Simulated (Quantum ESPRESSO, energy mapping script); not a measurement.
## MnPd: exchange couplings from total energies

How strongly do the moments of MnPd couple under PBE, QE, GBRV? The plan is to run several orders and fit a Heisenberg model.

Method: PBE; plane waves, collinear spin, no spin–orbit coupling, in Quantum ESPRESSO 7.5.

**What experiment says.**

For MnPd, L1_0 (CuAu-I type) (bulk crystal), “Crystal and magnetic structure of antiferromagnetic Mn2PtPd” (2020, arxiv:2003.11569) quotes earlier work: ordering temperature (Neel temperature) 780 K [literature value quoted for comparison; sample details not given].

This is a report of a sequence of runs, with most program output left out.

## Step 1: The starting structure

It takes space group P4/mmm (No. 123, tetragonal). Conventional cell: a = 2.877 Å, b = 2.877 Å, c = 3.585 Å, α = 90.00°, β = 90.00°, γ = 90.00°. Nearest to Mn lie 8 Pd at 2.71 Å and 4 Mn at 2.88 Å. Nearest to Pd lie 8 Mn at 2.71 Å and 4 Pd at 2.88 Å. Farther neighbours are not listed.

A plain semilocal functional is the cheapest rung. It tends to spread open shells too far. These runs use Quantum ESPRESSO.

## Step 2: Order 1: parallel, cell A of 4 atoms

Each cell gets its own parallel run on the same mesh, so that most of the mesh error cancels in the differences.

The potential files are GBRV's for PBE; pw.x takes the functional from them.

Contents of pw.in:

```
&control
  calculation = 'scf'
  prefix = 'pw'
  outdir = './tmp/'
  pseudo_dir = './pseudo/'
  verbosity = 'low'
/
&system
  ibrav = 0
  nat = 4
  ntyp = 2
  ecutwfc = 45
  ecutrho = 360
  nbnd = 52
  occupations = 'smearing'
  smearing = 'fd'
  degauss = 0.00734986
  nspin = 2
  starting_magnetization(1) = 0.2333
/
&electrons
  conv_thr = 1.0e-08
  electron_maxstep = 120
  mixing_beta = 0.3
  mixing_mode = 'plain'
/
ATOMIC_SPECIES
  Mn 54.9380 Mn.upf
  Pd 106.4200 Pd.upf
CELL_PARAMETERS angstrom
  2.87700000 2.87700000 0.00000000
  2.87700000 -2.87700000 0.00000000
  -2.87700000 0.00000000 -3.58500000
ATOMIC_POSITIONS crystal
  Mn 0.00000000 0.00000000 0.00000000
  Mn 0.50000000 0.50000000 0.00000000
  Pd 0.25000000 0.75000000 0.50000000
  Pd 0.75000000 0.25000000 0.50000000
K_POINTS automatic
  9 9 9 0 0 0
```

Command:

```bash
OMP_NUM_THREADS=1 mpirun -n 8 pw.x -nk 8 -in pw.in > pw.out
```

Elapsed: 54 s, on 8 MPI ranks of Arm Neoverse V1, shared host; peak memory 1 GiB.

Spin moment in the sphere by atom:

```
atom  spin moment in the sphere (μB)
 Mn1                            3.89
 Mn2                            3.89
 Pd3                            0.35
 Pd4                            0.35
```

The run ends ferromagnetic.

## Step 3: Run 2 (compensated +−; cell A, 4 atoms)

This order reverses 4 of the 4 neighbours at 2.88 Å, 2 of the 2 neighbours at 3.58 Å and 0 of the 4 neighbours at 4.07 Å, counted for an average magnetic atom.

pw.in: that of step 2 with these lines changed.

```diff
@@ -10,6 +10,6 @@
   nat = 4
-  ntyp = 2
+  ntyp = 3
   ecutwfc = 45
   ecutrho = 360
-  nbnd = 52
+  nbnd = 49
   occupations = 'smearing'
@@ -19,2 +19,3 @@
   starting_magnetization(1) = 0.2333
+  starting_magnetization(2) = -0.2333
 /
@@ -27,3 +28,4 @@
 ATOMIC_SPECIES
-  Mn 54.9380 Mn.upf
+  Mn1 54.9380 Mn.upf
+  Mn2 54.9380 Mn.upf
   Pd 106.4200 Pd.upf
@@ -34,4 +36,4 @@
 ATOMIC_POSITIONS crystal
-  Mn 0.00000000 0.00000000 0.00000000
-  Mn 0.50000000 0.50000000 0.00000000
+  Mn1 0.00000000 0.00000000 0.00000000
+  Mn2 0.50000000 0.50000000 0.00000000
   Pd 0.25000000 0.75000000 0.50000000
```

Elapsed: 50 s, on 8 MPI ranks; peak memory 1 GiB.

Spin moment in the sphere by atom:

```
atom  spin moment in the sphere (μB)
 Mn1                            3.84
 Mn2                           -3.84
 Pd3                            0.00
 Pd4                            0.00
```

The run ends antiferromagnetic, 176.38 meV a magnetic atom below the parallel order of its cell (energies taken at zero occupation width, not the printed F).

## Step 4: Parallel start in cell B (4 atoms)

The parallel order again, as the reference for this cell.

This run holds the same structure in another cell (a 4.069 → 2.877 Å, b 4.069 → 2.877 Å, c 4.597 → 7.170 Å, α 116.3 → 90.0°, β 116.3 → 90.0°).

Contents of pw.in:

```
&control
  calculation = 'scf'
  prefix = 'pw'
  outdir = './tmp/'
  pseudo_dir = './pseudo/'
  verbosity = 'low'
/
&system
  ibrav = 0
  nat = 4
  ntyp = 2
  ecutwfc = 45
  ecutrho = 360
  nbnd = 52
  occupations = 'smearing'
  smearing = 'fd'
  degauss = 0.00734986
  nspin = 2
  starting_magnetization(1) = 0.2333
/
&electrons
  conv_thr = 1.0e-08
  electron_maxstep = 120
  mixing_beta = 0.3
  mixing_mode = 'plain'
/
ATOMIC_SPECIES
  Mn 54.9380 Mn.upf
  Pd 106.4200 Pd.upf
CELL_PARAMETERS angstrom
  2.87700000 0.00000000 0.00000000
  0.00000000 2.87700000 0.00000000
  0.00000000 0.00000000 7.17000000
ATOMIC_POSITIONS crystal
  Mn 0.00000000 0.00000000 0.00000000
  Mn 0.00000000 0.00000000 0.50000000
  Pd 0.50000000 0.50000000 0.25000000
  Pd 0.50000000 0.50000000 0.75000000
K_POINTS automatic
  11 11 5 0 0 0
```

Run time: 36 s. Hardware: 8 MPI ranks; peak memory 0.94 GiB; 4.8 min of CPU time.

The run ends ferromagnetic. For each magnetic atom its energy differs from the parallel run of the first cell by 1.69 meV, an error that one common reference would have brought in.

## Step 5: Run 4 (compensated +−; cell B, 4 atoms)

This order reverses 0 of the 4 neighbours at 2.88 Å, 2 of the 2 neighbours at 3.58 Å and 0 of the 4 neighbours at 4.07 Å, counted for an average magnetic atom.

pw.in: that of step 4 with these lines changed.

```diff
@@ -10,6 +10,6 @@
   nat = 4
-  ntyp = 2
+  ntyp = 3
   ecutwfc = 45
   ecutrho = 360
-  nbnd = 52
+  nbnd = 49
   occupations = 'smearing'
@@ -19,2 +19,3 @@
   starting_magnetization(1) = 0.2333
+  starting_magnetization(2) = -0.2333
 /
@@ -27,3 +28,4 @@
 ATOMIC_SPECIES
-  Mn 54.9380 Mn.upf
+  Mn1 54.9380 Mn.upf
+  Mn2 54.9380 Mn.upf
   Pd 106.4200 Pd.upf
@@ -34,4 +36,4 @@
 ATOMIC_POSITIONS crystal
-  Mn 0.00000000 0.00000000 0.00000000
-  Mn 0.00000000 0.00000000 0.50000000
+  Mn1 0.00000000 0.00000000 0.00000000
+  Mn2 0.00000000 0.00000000 0.50000000
   Pd 0.50000000 0.50000000 0.25000000
```

Wall time 38 s (8 MPI ranks); peak memory 0.95 GiB.

The run ends antiferromagnetic, 19.09 meV a magnetic atom above the parallel order of its cell (energies taken at zero occupation width, not the printed F).

## Step 6: Order 5: parallel, cell C of 4 atoms

This run holds the same structure in another cell (b 2.877 → 3.585 Å, c 7.170 → 5.754 Å).

Contents of pw.in:

```
&control
  calculation = 'scf'
  prefix = 'pw'
  outdir = './tmp/'
  pseudo_dir = './pseudo/'
  verbosity = 'low'
/
&system
  ibrav = 0
  nat = 4
  ntyp = 2
  ecutwfc = 45
  ecutrho = 360
  nbnd = 52
  occupations = 'smearing'
  smearing = 'fd'
  degauss = 0.00734986
  nspin = 2
  starting_magnetization(1) = 0.2333
/
&electrons
  conv_thr = 1.0e-08
  electron_maxstep = 120
  mixing_beta = 0.3
  mixing_mode = 'plain'
/
ATOMIC_SPECIES
  Mn 54.9380 Mn.upf
  Pd 106.4200 Pd.upf
CELL_PARAMETERS angstrom
  -2.87700000 0.00000000 0.00000000
  0.00000000 0.00000000 -3.58500000
  0.00000000 -5.75400000 0.00000000
ATOMIC_POSITIONS crystal
  Mn 0.00000000 0.00000000 0.50000000
  Mn 0.00000000 0.00000000 0.00000000
  Pd 0.50000000 0.50000000 0.25000000
  Pd 0.50000000 0.50000000 0.75000000
K_POINTS automatic
  11 9 6 0 0 0
```

The job ended after 65 s (8 MPI ranks; peak memory 1.1 GiB).

The run ends ferromagnetic. For each magnetic atom its energy differs from the parallel run of the first cell by 1.00 meV, an error that one common reference would have brought in.

## Step 7: Order 6: compensated +−, cell C of 4 atoms

This order reverses 2 of the 4 neighbours at 2.88 Å, 0 of the 2 neighbours at 3.58 Å and 4 of the 4 neighbours at 4.07 Å, counted for an average magnetic atom.

pw.in: that of step 6 with these lines changed.

```diff
@@ -10,6 +10,6 @@
   nat = 4
-  ntyp = 2
+  ntyp = 3
   ecutwfc = 45
   ecutrho = 360
-  nbnd = 52
+  nbnd = 49
   occupations = 'smearing'
@@ -19,2 +19,3 @@
   starting_magnetization(1) = 0.2333
+  starting_magnetization(2) = -0.2333
 /
@@ -27,3 +28,4 @@
 ATOMIC_SPECIES
-  Mn 54.9380 Mn.upf
+  Mn1 54.9380 Mn.upf
+  Mn2 54.9380 Mn.upf
   Pd 106.4200 Pd.upf
@@ -34,4 +36,4 @@
 ATOMIC_POSITIONS crystal
-  Mn 0.00000000 0.00000000 0.50000000
-  Mn 0.00000000 0.00000000 0.00000000
+  Mn1 0.00000000 0.00000000 0.50000000
+  Mn2 0.00000000 0.00000000 0.00000000
   Pd 0.50000000 0.50000000 0.25000000
```

It took 62 s on 8 MPI ranks; peak memory 1.1 GiB; 8.2 min of CPU time.

The run ends antiferromagnetic, 126.86 meV a magnetic atom below the parallel order of its cell (energies taken at zero occupation width, not the printed F).

## Step 8: Run 7 (parallel; cell D, 4 atoms)

A new cell needs its own zero of energy.

This run holds the same structure in another cell (a 2.877 → 3.585 Å, b 3.585 → 4.069 Å, c 5.754 → 4.069 Å).

Contents of pw.in:

```
&control
  calculation = 'scf'
  prefix = 'pw'
  outdir = './tmp/'
  pseudo_dir = './pseudo/'
  verbosity = 'low'
/
&system
  ibrav = 0
  nat = 4
  ntyp = 2
  ecutwfc = 45
  ecutrho = 360
  nbnd = 52
  occupations = 'smearing'
  smearing = 'fd'
  degauss = 0.00734986
  nspin = 2
  starting_magnetization(1) = 0.2333
/
&electrons
  conv_thr = 1.0e-08
  electron_maxstep = 120
  mixing_beta = 0.3
  mixing_mode = 'plain'
/
ATOMIC_SPECIES
  Mn 54.9380 Mn.upf
  Pd 106.4200 Pd.upf
CELL_PARAMETERS angstrom
  0.00000000 0.00000000 -3.58500000
  2.87700000 2.87700000 0.00000000
  2.87700000 -2.87700000 0.00000000
ATOMIC_POSITIONS crystal
  Mn 0.00000000 0.00000000 0.00000000
  Mn 0.00000000 0.50000000 0.50000000
  Pd 0.50000000 0.50000000 0.00000000
  Pd 0.50000000 0.00000000 0.50000000
K_POINTS automatic
  9 8 8 0 0 0
```

Wall time 43 s (8 MPI ranks); peak memory 0.98 GiB; 5.7 min of CPU time.

The run ends ferromagnetic. For each magnetic atom its energy differs from the parallel run of the first cell by -0.38 meV, an error that one common reference would have brought in.

## Step 9: Run 8 (compensated +−; cell D, 4 atoms)

This order reverses 4 of the 4 neighbours at 2.88 Å, 0 of the 2 neighbours at 3.58 Å and 0 of the 4 neighbours at 4.07 Å, counted for an average magnetic atom.

pw.in: that of step 8 with these lines changed.

```diff
@@ -10,6 +10,6 @@
   nat = 4
-  ntyp = 2
+  ntyp = 3
   ecutwfc = 45
   ecutrho = 360
-  nbnd = 52
+  nbnd = 49
   occupations = 'smearing'
@@ -19,2 +19,3 @@
   starting_magnetization(1) = 0.2333
+  starting_magnetization(2) = -0.2333
 /
@@ -27,3 +28,4 @@
 ATOMIC_SPECIES
-  Mn 54.9380 Mn.upf
+  Mn1 54.9380 Mn.upf
+  Mn2 54.9380 Mn.upf
   Pd 106.4200 Pd.upf
@@ -34,4 +36,4 @@
 ATOMIC_POSITIONS crystal
-  Mn 0.00000000 0.00000000 0.00000000
-  Mn 0.00000000 0.50000000 0.50000000
+  Mn1 0.00000000 0.00000000 0.00000000
+  Mn2 0.00000000 0.50000000 0.50000000
   Pd 0.50000000 0.50000000 0.00000000
```

Run time: 44 s. Hardware: 8 MPI ranks; peak memory 0.99 GiB.

The run ends antiferromagnetic, 271.36 meV a magnetic atom below the parallel order of its cell (energies taken at zero occupation width, not the printed F).

## Step 10: Parallel start in cell E (4 atoms)

This run holds the same structure in another cell (a 3.585 → 2.877 Å, b 4.069 → 4.597 Å, c 4.069 → 4.597 Å, α 90.0 → 102.5°).

Contents of pw.in:

```
&control
  calculation = 'scf'
  prefix = 'pw'
  outdir = './tmp/'
  pseudo_dir = './pseudo/'
  verbosity = 'low'
/
&system
  ibrav = 0
  nat = 4
  ntyp = 2
  ecutwfc = 45
  ecutrho = 360
  nbnd = 52
  occupations = 'smearing'
  smearing = 'fd'
  degauss = 0.00734986
  nspin = 2
  starting_magnetization(1) = 0.2333
/
&electrons
  conv_thr = 1.0e-08
  electron_maxstep = 120
  mixing_beta = 0.3
  mixing_mode = 'plain'
/
ATOMIC_SPECIES
  Mn 54.9380 Mn.upf
  Pd 106.4200 Pd.upf
CELL_PARAMETERS angstrom
  -2.87700000 0.00000000 0.00000000
  0.00000000 2.87700000 3.58500000
  0.00000000 2.87700000 -3.58500000
ATOMIC_POSITIONS crystal
  Mn 0.00000000 0.00000000 0.00000000
  Mn 0.00000000 0.50000000 0.50000000
  Pd 0.50000000 0.50000000 0.00000000
  Pd 0.50000000 0.00000000 0.50000000
K_POINTS automatic
  11 8 8 0 0 0
```

Wall time 72 s (8 MPI ranks); peak memory 1.1 GiB; 9.6 min of CPU time.

The run ends ferromagnetic. For each magnetic atom its energy differs from the parallel run of the first cell by -0.29 meV, an error that one common reference would have brought in.

## Step 11: Compensated +− start in cell E (4 atoms)

This order reverses 2 of the 4 neighbours at 2.88 Å, 2 of the 2 neighbours at 3.58 Å and 4 of the 4 neighbours at 4.07 Å, counted for an average magnetic atom.

pw.in: that of step 10 with these lines changed.

```diff
@@ -10,6 +10,6 @@
   nat = 4
-  ntyp = 2
+  ntyp = 3
   ecutwfc = 45
   ecutrho = 360
-  nbnd = 52
+  nbnd = 49
   occupations = 'smearing'
@@ -19,2 +19,3 @@
   starting_magnetization(1) = 0.2333
+  starting_magnetization(2) = -0.2333
 /
@@ -27,3 +28,4 @@
 ATOMIC_SPECIES
-  Mn 54.9380 Mn.upf
+  Mn1 54.9380 Mn.upf
+  Mn2 54.9380 Mn.upf
   Pd 106.4200 Pd.upf
@@ -34,4 +36,4 @@
 ATOMIC_POSITIONS crystal
-  Mn 0.00000000 0.00000000 0.00000000
-  Mn 0.00000000 0.50000000 0.50000000
+  Mn1 0.00000000 0.00000000 0.00000000
+  Mn2 0.00000000 0.50000000 0.50000000
   Pd 0.50000000 0.50000000 0.00000000
```

The job ended after 71 s (8 MPI ranks; peak memory 1.1 GiB; 9.5 min of CPU time).

The run ends antiferromagnetic, 9.56 meV a magnetic atom below the parallel order of its cell (energies taken at zero occupation width, not the printed F).

## Step 12: From energies to couplings

Each energy difference is a sum of couplings weighted by the pairs that the order reverses. A few near shells are fitted to the differences by least squares. Energies are those extrapolated to zero occupation width, not the free energies F.

Energies from the parallel order of the same cell:

```
                   order  atoms  energy (meV a magnetic atom)  moments (μB)  moments kept as typed  opposed neighbours at 2.88, 3.58, 4.07 Å
      parallel in cell A      4                          0.00          3.89                    yes                                   0, 0, 0
compensated +− in cell A      4                       -176.38          3.84                    yes                                   4, 2, 0
      parallel in cell B      4                          0.00          3.91                    yes                                   0, 0, 0
compensated +− in cell B      4                         19.09          3.90                    yes                                   0, 2, 0
      parallel in cell C      4                          0.00          3.90                    yes                                   0, 0, 0
compensated +− in cell C      4                       -126.86          3.85                    yes                                   2, 0, 4
      parallel in cell D      4                          0.00          3.90                    yes                                   0, 0, 0
compensated +− in cell D      4                       -271.36          3.85                    yes                                   4, 0, 0
      parallel in cell E      4                          0.00          3.90                    yes                                   0, 0, 0
compensated +− in cell E      4                         -9.56          3.87                    yes                                   2, 2, 4
```

The Heisenberg fit (each pair counts twice, positive J is ferromagnetic):

```
 pair  distance (Å)  neighbours  J (meV)
Mn–Mn          2.88           4    -29.9
Mn–Mn          3.58           2     18.4
Mn–Mn          4.07           4     4.53
Mn–Mn          4.60           8    -2.71
```

These orders cannot tell some unfitted shells from fitted ones: the value at 2.88 Å holds J(2.88) + 2 J(6.43), the value at 3.58 Å holds J(3.58) + 4 J(6.78) and the value at 4.60 Å holds J(4.60) + 2 J(7.36); other unfitted shells add to the values wholly or in part.

Adding the shell at 5.42 Å gives -29, 22, 4.9, -2.4 and -1.9 meV and a mean-field temperature of 1421 K, an exact solve that tests nothing.

In mean field these couplings order at 1516 K, at q = (0.50, 0.50, 0.00) in fractions of the conventional cell's reciprocal vectors, and give a Curie–Weiss temperature of -668 K.

## Step 13: Ordering temperature by Monte Carlo

Mean field ignores fluctuations and overstates the ordering temperature, so the model is also sampled. The heat capacity peaks where order sets in.

Classical unit spins with these couplings on 8×8×8 copies of a cell that holds the lowest order (1024 spins), heat-bath sweeps, cooled from random directions, 883 sweeps to settle and 2649 measured at each temperature, averaged over 8 runs.

```
T (K)  order along the lowest pattern  net moment  heat capacity (k_B a spin)
  182                            0.95        0.01                        1.06
  311                            0.90        0.01                        1.09
  505                            0.84        0.01                        1.19
  634                            0.78        0.01                        1.29
  763                            0.72        0.02                        1.35
  957                            0.59        0.02                        1.77
 1086                            0.46        0.02                        2.14
 1216                            0.21        0.02                        1.51
 1345                            0.11        0.02                        0.63
 1539                            0.07        0.02                        0.36
 1668                            0.06        0.02                        0.26
```

The smoothed heat capacity peaks at 1101 K.

## Step 14: Outcome

```
lowest order tried                                              : compensated +− in cell D
largest fitted value (a combination of shells), Mn–Mn at 2.88 Å : -29.9 meV
ordering temperature, mean field                                : 1516 K
heat-capacity peak, Monte Carlo                                 : 1101 K
```

Of the orders tried, MnPd prefers the order “compensated +− in cell D” under PBE, QE, GBRV, with 4 of 4 neighbours at 2.88 Å, 0 of 2 neighbours at 3.58 Å and 0 of 4 neighbours at 4.07 Å opposed, and the heat capacity of the fitted model peaks near 1101 K (Monte Carlo, classical spins). The largest fitted value is -30 meV, at 2.88 Å. It is a combination of shells that these orders cannot split, so neither its size nor its sign can be laid on that pair alone. The orders also reverse pairs at 5.42 Å, which are not fitted, so the fitted values hold their part too. No fitted order reverses the pairs at 5.75 Å, so their coupling is unknown and is set to zero in the model. With 5 differences for 4 couplings the fit misses by 22 meV at most, which is not small: farther shells, terms beyond the Heisenberg form or the mesh can cause that. In the fitted orders moments change by up to 1.4 % against the parallel run of the same cell, so their size stays put. Every order is gapless on its mesh at this level. In a metal exchange reaches farther, and a short model of fixed moments is less apt. Monte Carlo puts the peak at 0.73 of the mean-field temperature, since mean field leaves out fluctuations. In tests on simple cubic and body-centred models such peaks lay 5 to 6 % under the bulk value.

Comparison with the measured values:

```
                             quantity  measured  PBE, QE, GBRV, Monte Carlo
ordering temperature (spin model) (K)       780              1101 (+41.1 %)
```

Measured values from arxiv:2003.11569 (2020).

How well it matches: The ordering temperature is off by +41.1 %: a clear miss. No cell relaxation is part of this session.

[Logs and program files are shortened in this print: banners, set-up blocks, solver, clock and traceback lines can be left out without a mark of their own.]

[Logs are printed without paths, hosts, clocks, repeated set-up lines and the standing remarks that a program may print on its own settings, such as how far it seeks lower states.]

[Hosts, paths, dates, database ids (printed as entryN), source tags and the programs' standing remarks are cut or masked in the printed files.]

[Where a cell is said to come from a database of computed structures, the database is the Materials Project.]
